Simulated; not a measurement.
# WO2 (model structure) sheet: optical absorption, part 2 of 2

A sheet has no bulk dielectric constant, so the results for WO2 (model structure) are given per area. The cell was made here by substitution or stacking, whether or not such a phase is known.

DFT, PBE, plane-wave PAW, default files, scalar-relativistic, independent-particle optical response without local fields.

So far: Starting point; Relaxation.

**3. Ground state and bands**

The self-consistent density comes first; it also tells whether there is a gap, which decides the occupations and the need for a Drude term.

This step: DFT, PBE, plane-wave PAW, default files, scalar-relativistic, ground state.

input.yaml reads:

```yaml
crystal:
  lattice:
    - [2.8340694907, 0.0, 0.0]
    - [1.4170347453, 2.454376175, 0.0]
    - [0.0, 0.0, 28.8792567046]
  atoms:
    - { symbol: W, position: [0.3333333333, 0.3333333333, 0.3310367485] }
    - { symbol: O, position: [0.0, 0.0, 0.373828102] }
    - { symbol: O, position: [0.0, 0.0, 0.2882453559] }
  periodic: [true, true, false]
kpoints:
  mp_grid: { grid: [11, 11, 1] }
  band_path:
    path:
      - [0.0, 0.0, 0.0]
      - [0.0, -0.5, 0.0]
      - [0.33333333, -0.33333333, 0.0]
      - [0.0, 0.0, 0.0]
    npoints: 20
scf:
  occupations: { method: fermi_dirac, width: 0.05 }
  n_extra_bands: 7
hamiltonian:
  xc: pbe
  pseudopotentials: { kind: paw }
output:
  forces: true
  stress: true
  populations: true
  write_bands: true
  write_density: true
  write_potential: true
  elf: true
  volumetric_format: npy
```

Launch:

```console
$ dft run input.yaml --threads 4 --pin off --max-ram 8192MiB --backend cpu --events-out ev --progress --plain --runs-dir out
```

Numbers of over 12 decimals in the logs are rounded to 6 here.

What it wrote:

```text
[...]
Crystal: 3 atoms, lattice volume = 200.880 Å³
Basis set: ecut = 420 eV, 3925 PW (Γ), exchange–correlation on 40×40×400 points (8 copies of the dense FFT grid, shifted against one another)
Bands: 20, of which v1, the nominal top of the filled ones, is band 13 counted from 1 (12 counted from 0)
Symmetry: 12 space group operations
[...]
k-points: 16 of 121 (time reversal used)
[...]
SCF iter   1: F=—  HF=-11520.528189 eV  |F-HF|=—  |Δ(HF+E_count)|=         —  Δρ=5.23e-3  dr2=7.80e-2  ethr=1.77e-3  ⟨swp⟩=13.5  Hψ=3088  notcnv=0  defer=3
[...]
SCF iter   7: F=-11520.520182 eV  HF=-11520.520182 eV  |F-HF|=2.36e-9  |Δ(HF+E_count)|=   4.12e-7  Δρ=4.14e-6  dr2=1.32e-8  ethr=3.85e-10  ⟨swp⟩=33.3  Hψ=4455  notcnv=0
SCF 1 converged in 7 iterations: F = -11520.520182 eV  dr2 = 1.32e-8
[...]
NSCF: frozen V_eff on 61 k-points
WARN: The output density's exchange-correlation potential varies sharply where the density is thin. Do not read a vacuum level from v_tot or v_xc, or from such a field of the output density. On a cell that repeats whose density bears no net charge and no dipole along the vacuum's axis use v_es (v_loc + v_h of the components); under efield.dipole_correction with no amplitude use v_es + v_field, which holds any externa [...]
SCF converged after 7 iterations
Free energy (F): -11520.520182 eV
[...]
Internal energy: -11520.520182 eV  (E = F + TS)
E sigma→0 (E₀):  -11520.520182 eV
Entropy (-TS):   -0.000000 eV (-0.000 meV/atom)
Fermi energy:    -5.597333 eV
[...]
--- Forces (eV/Å), atoms counted from 1 ---
  atom   1  W     -0.00000000    -0.00000000     0.00000000
  atom   2  O     -0.00000000    -0.00000000     0.00369048
  atom   3  O     -0.00000000    -0.00000000    -0.00369048
  max |Σ_I F_I| component: 2.87e-16 eV/Å
--- 2D stress c σ (N/m, compression-positive) ---
        0.032090       0.000000       0.000000
        0.000000       0.032090       0.000000
        0.000000       0.000000       0.000000
  P = ½ c Tr σ = 0.0321 N/m
--- Band table (eV; the first three rows and the last of 16) ---
  k-point 0: bands = [... 9 lower, -10.8184, -10.8184, -9.8489, -6.3201, -4.4180, -4.4180, -3.4673, -3.3911, ... 3 higher]
  k-point 1: bands = [... 9 lower, -11.1260, -10.9774, -9.6683, -6.6046, -4.3781, -4.2635, -3.5323, -3.1736, ... 3 higher]
  k-point 2: bands = [... 9 lower, -11.6524, -11.3646, -9.5391, -7.3416, -4.2163, -3.8821, -3.6088, -2.6342, ... 3 higher]
  k-point 15: bands = [... 9 lower, -11.6631, -10.8865, -10.1382, -7.9755, -4.7859, -1.9942, -1.8386, -1.2779, ... 3 higher]
  the weakly bound empty levels are not read free of the cell's end (no_gap_told)
--- Löwdin populations: 3 sites ---
  site symbol       q [e]
     0      W     12.7309
     1      O      6.5544
     2      O      6.5544
  spilling = 0.006166 (of n_electrons = 26.000000)
```

Elapsed: 3.6 s, on 4 threads of Intel Xeon Platinum 8375C at 2.90GHz (Ice Lake), shared host; peak memory 0.56 GiB.

The column dr2 measures how far the density is from self-consistency, as an energy; F and HF (Harris–Foulkes) agree once it is small.

Numbers from this step:

```
free energy                  : -11520.5202 eV
Fermi energy                 : -5.597 eV
gap by band count            : 1.534 eV
electrons                    : 26
symmetry operations          : 12
gap on the path              : 1.371 eV
least direct gap on the path : 1.902 eV
```

There is a gap, 1.37 eV on the path, so no carriers' term is needed.

Electronic bands along the path, in eV, zero at the Fermi level; v1 is the highest filled band, c1 the lowest empty one:

```csv
point,v4,v3,v2,v1,c1,c2,c3,c4
Γ,-5.22,-5.22,-4.25,-0.72,1.18,1.18,2.13,2.21
halfway,-6.10,-5.64,-3.99,-2.31,1.64,2.00,2.15,3.44
M,-6.79,-4.74,-4.26,-2.17,2.47,2.93,2.93,4.43
halfway,-5.81,-5.27,-4.32,-2.44,1.53,3.27,3.49,4.35
K,-6.44,-5.16,-4.64,-2.31,0.65,3.67,3.81,4.32
halfway,-6.06,-5.46,-3.90,-2.64,1.72,2.28,2.29,3.67
Γ,-5.22,-5.22,-4.25,-0.72,1.18,1.18,2.13,2.21
```

ELF in the ca plane at fractional y = 1.000, with atoms of O within 0.2 Å of it. It is the smooth field of the valence electrons, not physical close to the nuclei.

Values, 5 rows by 16 columns, each cell a mean:
```
0.00 0.00 0.00 0.00 0.00 0.06 0.59 0.74 0.37 0.59 0.78 0.31 0.01 0.00 0.00 0.00
0.00 0.00 0.00 0.00 0.00 0.01 0.19 0.46 0.26 0.32 0.41 0.07 0.00 0.00 0.00 0.00
0.00 0.00 0.00 0.00 0.00 0.00 0.02 0.10 0.34 0.18 0.07 0.01 0.00 0.00 0.00 0.00
0.00 0.00 0.00 0.00 0.00 0.02 0.35 0.67 0.27 0.45 0.62 0.14 0.00 0.00 0.00 0.00
0.00 0.00 0.00 0.00 0.00 0.07 0.65 0.66 0.40 0.57 0.77 0.35 0.01 0.00 0.00 0.00
```
Atoms in or near the plane, at fractional coordinates: O at (0.37, 0.00), O at (0.29, 0.00).

Electrostatic potential energy in the ca plane at fractional y = 1.000, with atoms of O within 0.2 Å of it. With pseudopotentials it is smooth inside the atoms' cores, unlike the true potential.

Ten even steps from '0' (-45 eV) to '9' (0 eV), each cell a mean:
```
99999999999999999992004776001799999999999999
99999999999999999997456667546999999999999999
99999999999999999999876435789999999999999999
99999999999999999999875214789999999999999999
99999999999999999999875324789999999999999999
99999999999999999998776556778999999999999999
99999999999999999995115777213899999999999999
99999999999999999981003776000699999999999999
```
Atoms in or near the plane, at fractional coordinates: O at (0.37, 0.00), O at (0.29, 0.00).

**4. Spectrum**

The spectrum is a sum over vertical transitions between filled and empty bands at the fixed density, so many empty bands are needed.

This step: DFT, PBE, plane-wave PAW, default files, scalar-relativistic, independent-particle optical response without local fields.

input.yaml, the sections that differ from step 3:

```yaml
kpoints:
  mp_grid: { grid: [11, 11, 1] }
scf:
  occupations: { method: fixed }
output:
  optics:
    e_range: [0, 10]
    de: 0.05
    sigma: 0.1
    nscf_kmesh: { grid: [21, 21, 1] }
    bands: { spectra_wanted_up_to: 10 }
# crystal, hamiltonian: as in step 3
```

What it wrote:

```text
[...]
Crystal: 3 atoms, lattice volume = 200.880 Å³
Basis set: ecut = 420 eV, 3925 PW (Γ)
Bands: 17, of which v1, the nominal top of the filled ones, is band 13 counted from 1 (12 counted from 0)
Symmetry: 12 space group operations
[...]
k-points: 16 of 121 (time reversal used)
[...]
SCF iter   1: F=—  HF=-11520.527724 eV  |F-HF|=—  |Δ(HF+E_count)|=         —  Δρ=5.20e-3  dr2=7.71e-2  ethr=1.77e-3  ⟨swp⟩=7.6  Hψ=1984  notcnv=0  defer=26
[...]
SCF iter  10: F=-11520.520213 eV  HF=-11520.520213 eV  |F-HF|=4.18e-11  |Δ(HF+E_count)|=  4.91e-11  Δρ=1.73e-8  dr2=6.16e-13  ethr=1.00e-12  ⟨swp⟩=10.9  Hψ=1696  notcnv=0
SCF 1 converged in 10 iterations: F = -11520.520213 eV  dr2 = 6.16e-13
[...]
output.optics: what the bands over the 29 summed would add to eps1, eps2 and the energy-loss function is held between a lower and an upper bound (11 Lanczos steps). eps1, eps2 and their loss function (loss_summed_bands) are given on every row as the summed bands alone make them. Along an axis, on a row where the two bounds hold the loss function to about 1 % of the greater of itself and 0.5 % of |1/eps|, its cell (loss_completed) is given, with the completed eps1 and eps2 that it is formed of (a cell that is left empty reads nan in the table and null in the record). The two bounds hold it so along every axis on all 201 rows up to 10.000 eV. [rest of the remark cut]
SCF converged after 10 iterations
Free energy (F): -11520.520213 eV
[...]
Internal energy: -11520.520213 eV  (E = F + TS)
E sigma→0 (E₀):  -11520.520213 eV
Fermi energy:    -6.319960 eV
[...]
--- Band table (eV; the first three rows and the last of 16) ---
  k-point 0: bands = [... 9 lower, -10.8182, -10.8182, -9.8487, -6.3200, -4.4178, -4.4178, -3.4671, -3.3910]
  k-point 1: bands = [... 9 lower, -11.1259, -10.9772, -9.6681, -6.6045, -4.3780, -4.2633, -3.5321, -3.1734]
  k-point 2: bands = [... 9 lower, -11.6522, -11.3644, -9.5389, -7.3414, -4.2161, -3.8819, -3.6086, -2.6340]
  k-point 15: bands = [... 9 lower, -11.6629, -10.8863, -10.1381, -7.9754, -4.7858, -1.9940, -1.8384, -1.2777]
```

It took 18 s on 4 threads; peak memory 0.97 GiB; 69 s of CPU time.

This step gave:

| Quantity | Value |
| --- | --- |
| static polarisability along x | 4.303 Å |
| onset (0.5 % absorbance, or the direct gap if higher) | 1.902 eV |
| strongest absorbance peak | 8.915 eV |
| peak absorbance | 25.15 % |
| least direct gap on the mesh | 1.902 eV |
| bands summed | 29 |
| spectra valid up to | 12.52 eV |
| program's estimate of the k-sum error in Im epsilon | 0.08 % |
| electrons in the f-sum | 14.07 |

The absorbance of the free sheet, E ∥ x or y has structure finer than the step of the table below, so its rows give means over 0.5 eV, whole bins alone (the curve runs from 0 to 10 eV). Peaks (eV: height): 4.70: 22.2, 5.15: 10.9, 5.95: 11.6, 7.70: 19.9, 8.90: 25.1.

Table of absorbance of the free sheet, E ∥ x or y by photon energy; means over each step:

photon energy (eV), absorbance of the free sheet, E ∥ x or y (%) and a bar from the least value:
```
      1.0        0.0 
      1.5        0.0 
      2.0        3.3 #####
      2.5        4.1 ######
      3.0        6.7 ##########
      3.5        9.1 #############
      4.0       11.1 ################
      4.5       17.4 #########################
      5.0       10.1 ###############
      5.5        5.9 #########
      6.0        8.7 #############
      6.5        4.1 ######
      7.0        7.4 ###########
      7.5       16.5 ########################
      8.0       16.9 #########################
      8.5       18.3 ###########################
      9.0       20.6 ##############################
      9.5       13.4 ####################
```

The Im polarisability per area, E ∥ x or y has structure finer than the step of the table below, so its rows give means over 0.25 eV, whole bins alone (the curve runs from 0 to 10 eV). Peaks (eV: height): 2.050: 3.80, 4.700: 9.72, 5.150: 3.76, 5.950: 3.49, 7.700: 5.15, 8.900: 6.08.

The Im polarisability per area, E ∥ x or y by photon energy; means over each step:

| photon energy (eV) | Im polarisability per area, E ∥ x or y (Å) |
| --- | --- |
| 1.50 | 4.7e-5 |
| 1.75 | 0.338 |
| 2.00 | 3.23 |
| 2.25 | 3.22 |
| 2.50 | 2.67 |
| 2.75 | 2.38 |
| 3.00 | 3.92 |
| 3.25 | 4.68 |
| 3.50 | 4.51 |
| 3.75 | 4.55 |
| 4.00 | 4.86 |
| 4.25 | 5.61 |
| 4.50 | 7.32 |
| 4.75 | 7.53 |
| 5.00 | 2.72 |
| 5.25 | 2.93 |
| 5.50 | 1.71 |
| 5.75 | 1.72 |
| 6.00 | 3.04 |
| 6.25 | 1.48 |
| 6.50 | 1.06 |
| 6.75 | 1.02 |
| 7.00 | 1.45 |
| 7.25 | 3.39 |
| 7.50 | 4.14 |
| 7.75 | 4.84 |
| 8.00 | 3.91 |
| 8.25 | 3.69 |
| 8.50 | 4.21 |
| 8.75 | 4.89 |
| 9.00 | 5.09 |
| 9.25 | 3.22 |
| 9.50 | 2.59 |
| 9.75 | 2.10 |

Table of Re polarisability per area, E ∥ x or y by photon energy:

photon energy (eV), Re polarisability per area, E ∥ x or y (Å) and a bar from the least value:
```
     0.00       4.30 #######################
     0.25       4.32 #######################
     0.50       4.38 #######################
     0.75       4.50 #######################
     1.00       4.67 ########################
     1.25       4.95 #########################
     1.50       5.44 ##########################
     1.75       6.69 ##############################
     2.00       6.79 ##############################
     2.25       4.78 ########################
     2.50       4.52 #######################
     2.75       4.96 #########################
     3.00       6.12 ############################
     3.25       4.25 #######################
     3.50       3.73 #####################
     3.75       3.54 #####################
     4.00       3.47 ####################
     4.25       3.33 ####################
     4.50       2.79 ##################
     4.75      -3.54 
     5.00      -0.70 ########
     5.25      -1.46 ######
     5.50      -0.56 #########
     5.75       0.99 #############
     6.00      -0.13 ##########
     6.25      -0.60 #########
     6.50       0.78 #############
     6.75       1.53 ###############
     7.00       2.61 ##################
     7.25       2.41 #################
     7.50       2.46 #################
     7.75       0.61 ############
     8.00       0.12 ###########
     8.25       0.28 ###########
     8.50       0.61 ############
     8.75      -0.21 ##########
     9.00      -2.80 ##
     9.25      -2.68 ###
     9.50      -2.31 ####
     9.75      -2.40 ###
    10.00      -2.12 ####
```

**5. Static response with local fields**

Perturbation theory gives the static response with local fields and the functional's kernel, and it needs no empty bands.

This step: DFT, PBE, plane-wave PAW, default files, scalar-relativistic, static field response by perturbation theory with local fields.

Edit input.yaml of step 4 so:

```diff
@@ -17,8 +17,2 @@
   pseudopotentials: { kind: paw }
-output:
-  optics:
-    e_range: [0, 10]
-    de: 0.05
-    sigma: 0.1
-    nscf_kmesh: { grid: [21, 21, 1] }
-    bands: { spectra_wanted_up_to: 10 }
+dielectric: {}
```

What it wrote:

```text
Warning: crystal.symmetry: narrowed to the stabiliser of the run's FFT grids — unitary ops 12 → 6. A dielectric: run reduces its k-points by its symmetry operations and, unless it solves one direction alone, fills in the field directions that it does not solve by them, which is exact only for operations that map its FFT grids onto themselves: under any other, a row that it fills in would bear another direction's share of the grids' error, or an atom's Born charges a like atom's. Excluded: 6 operations. The run can therefore solve more perturbations, solve them on more k-points, or both, and cost more. [rest of the remark cut]
[...]
Crystal: 3 atoms, lattice volume = 200.880 Å³
Basis set: ecut = 420 eV, 3925 PW (Γ), exchange–correlation on 40×40×400 points (8 copies of the dense FFT grid, shifted against one another)
Bands: 17, of which v1, the nominal top of the filled ones, is band 13 counted from 1 (12 counted from 0)
Symmetry: 12 space group operations
k-points: 36 of 121 (irreducible under 2 space group operations, time reversal used)
[...]
SCF iter   1: F=—  HF=-11520.527713 eV  |F-HF|=—  |Δ(HF+E_count)|=         —  Δρ=5.19e-3  dr2=7.68e-2  ethr=1.77e-3  ⟨swp⟩=7.5  Hψ=4437  notcnv=0  defer=56
[...]
SCF iter  10: F=-11520.520182 eV  HF=-11520.520182 eV  |F-HF|=3.64e-12  |Δ(HF+E_count)|=  2.36e-11  Δρ=7.05e-8  dr2=7.38e-12  ethr=1.00e-12  ⟨swp⟩=11.0  Hψ=2956  notcnv=0
SCF 1 converged in 10 iterations: F = -11520.520182 eV  dr2 = 7.38e-12
[...]
DFPT response loops at Γ: preconditioner auto → none (the input reference at scf.mixing.eps_inf says where Resta's filter doesn't serve); β = 0.50; Broyden in place of MSR1
── the response to a field inside a basis, on 12×12×1 k-points: an SCF that follows is theirs, and a resumed run solves both again ──
Bands: 14, of which v1, the nominal top of the filled ones, is band 13 counted from 1 (12 counted from 0)
k-points: 42 of 144 (irreducible under 2 space group operations, time reversal used)
[...]
Eigensolver: Dense (42 Hₖ)
SCF iter   1: F=—  HF=-11520.517259 eV  |F-HF|=—  |Δ(HF+E_count)|=         —  Δρ=2.10e-4  dr2=1.63e-5  ethr=1.00e-1
[...]
SCF iter   4: F=-11520.517263 eV  HF=-11520.517263 eV  |F-HF|=1.69e-8  |Δ(HF+E_count)|=   1.85e-6  Δρ=1.09e-5  dr2=7.82e-8  ethr=4.03e-8
SCF 1 converged in 4 iterations: F = -11520.517263 eV  dr2 = 7.82e-8
[...]
SCF converged after 10 iterations
Free energy (F): -11520.520182 eV
[...]
Internal energy: -11520.520182 eV  (E = F + TS)
E sigma→0 (E₀):  -11520.520182 eV
Fermi energy:    -6.320045 eV
[...]
--- Band table (eV; the first three rows and the last of 36) ---
  k-point 0: bands = [... 9 lower, -10.8183, -10.8183, -9.8488, -6.3200, -4.4179, -4.4179, -3.4672, -3.3910]
  k-point 1: bands = [... 9 lower, -11.1259, -10.9772, -9.6682, -6.6045, -4.3780, -4.2634, -3.5322, -3.1735]
  k-point 2: bands = [... 9 lower, -11.6523, -11.3645, -9.5390, -7.3415, -4.2162, -3.8820, -3.6087, -2.6341]
  k-point 35: bands = [... 9 lower, -11.3397, -11.1266, -9.9448, -8.2462, -4.3681, -2.2006, -2.0435, -1.3262]
--- Dielectric response (ions clamped): 3 representative field directions + reference, inside a basis on a mesh of 144 k-points (Σ response iterations 15) ---
  ε∞ (high-frequency dielectric tensor):
        2.795938     0.000000     0.000000
        0.000000     2.795938     0.000000
        0.000000     0.000000     1.118109
  α∞ (the layer's polarisability for a field applied outside it; Å, Gaussian; ε∞ is over the cell's 28.879 Å):
        4.127314     0.000000     0.000000
        0.000000     4.127314     0.000000
        0.000000     0.000000     0.271430
  Born effective charges Z* (e; rows j = field, columns β = displacement):
    site 0:
         3.39936    0.00000    0.00000
         0.00000    3.39936   -0.00000
        -0.00000    0.00000    0.41231
    site 1:
        -1.69968   -0.00000    0.00000
        -0.00000   -1.69968    0.00000
         0.00000    0.00000   -0.20616
    site 2:
        -1.69968   -0.00000   -0.00000
        -0.00000   -1.69968   -0.00000
        -0.00000   -0.00000   -0.20616
  Z* charge neutrality: 1.510e-3 e pre-enforcement
  solved inside a basis spanned on kpoints, on 12×12×1 k-points, its susceptibility summed on 16×16×1: ε∞ is read to err by 7.6e-3, Z* by 1.6e-2 e (field_mesh: kpoints solves on kpoints); Z* is corrected for what the basis lacks
```

Wall time 20 s (4 threads); peak memory 0.94 GiB.

This step gave:

```
static polarisability along x : 4.127 Å
```

Polarisability per area with local fields (Å):

```
4.13 0.00 0.00
0.00 4.13 0.00
0.00 0.00 0.27
```

Diagonal elements. Born, by row:

```csv
atom,Z*xx (e),Z*yy (e),Z*zz (e)
W1,3.399,3.399,0.412
O2,-1.7,-1.7,-0.206
O3,-1.7,-1.7,-0.206
```

The principal values of the polarisability per area with local fields are 0.27, 4.13 and 4.13 Å.

**6. What came out**

* gap on the path: 1.37 eV
* least direct gap on the path: 1.90 eV
* static polarisability along x: 4.30 Å
* onset (0.5 % absorbance, or the direct gap if higher): 1.90 eV
* strongest absorbance peak: 8.91 eV
* peak absorbance: 25.1 %
* static polarisability along x (static response with local fields): 4.13 Å

What this shows: At this level (PBE, independent particles) the WO2 sheet has a static in-plane polarisability of 4.30 Å (4.13 Å with local fields) and absorbs 4.4 % of green light at normal incidence. The gap is indirect (1.37 eV), so absorption without phonons can begin only at the direct gap of 1.90 eV. Lines 0.1 eV wide carry a tail of absorption under the direct gap, past the threshold already at 1.81 eV. In the base run the highest peak of the absorbance is 25.1 % of normally incident light, at 8.91 eV (E ∥ x, up to 10 eV). With local fields and the functional's kernel the static response is 4.13 against 4.30 for independent particles (-4 %). In the base spectrum excitons and phonon-assisted transitions are missing, and so are local fields; PBE gaps are as a rule too small, which pulls the onset down and the polarisability up. In the base run ε includes the program's bounded estimate of what the bands above those summed add. Spin-orbit coupling is left out although heavy atoms are present. In the base run the cell is 28.9 Å high, and the in-plane polarisability is (ε − 1) times that height over 4π; a run in another cell uses its own height.

[Logs are printed without paths, hosts, clocks, repeated set-up lines and the standing remarks that a program may print on its own settings, such as how far it seeks lower states.]

[Hosts, paths, dates, database ids (printed as entryN), source tags and the programs' standing remarks are cut or masked in the printed files.]
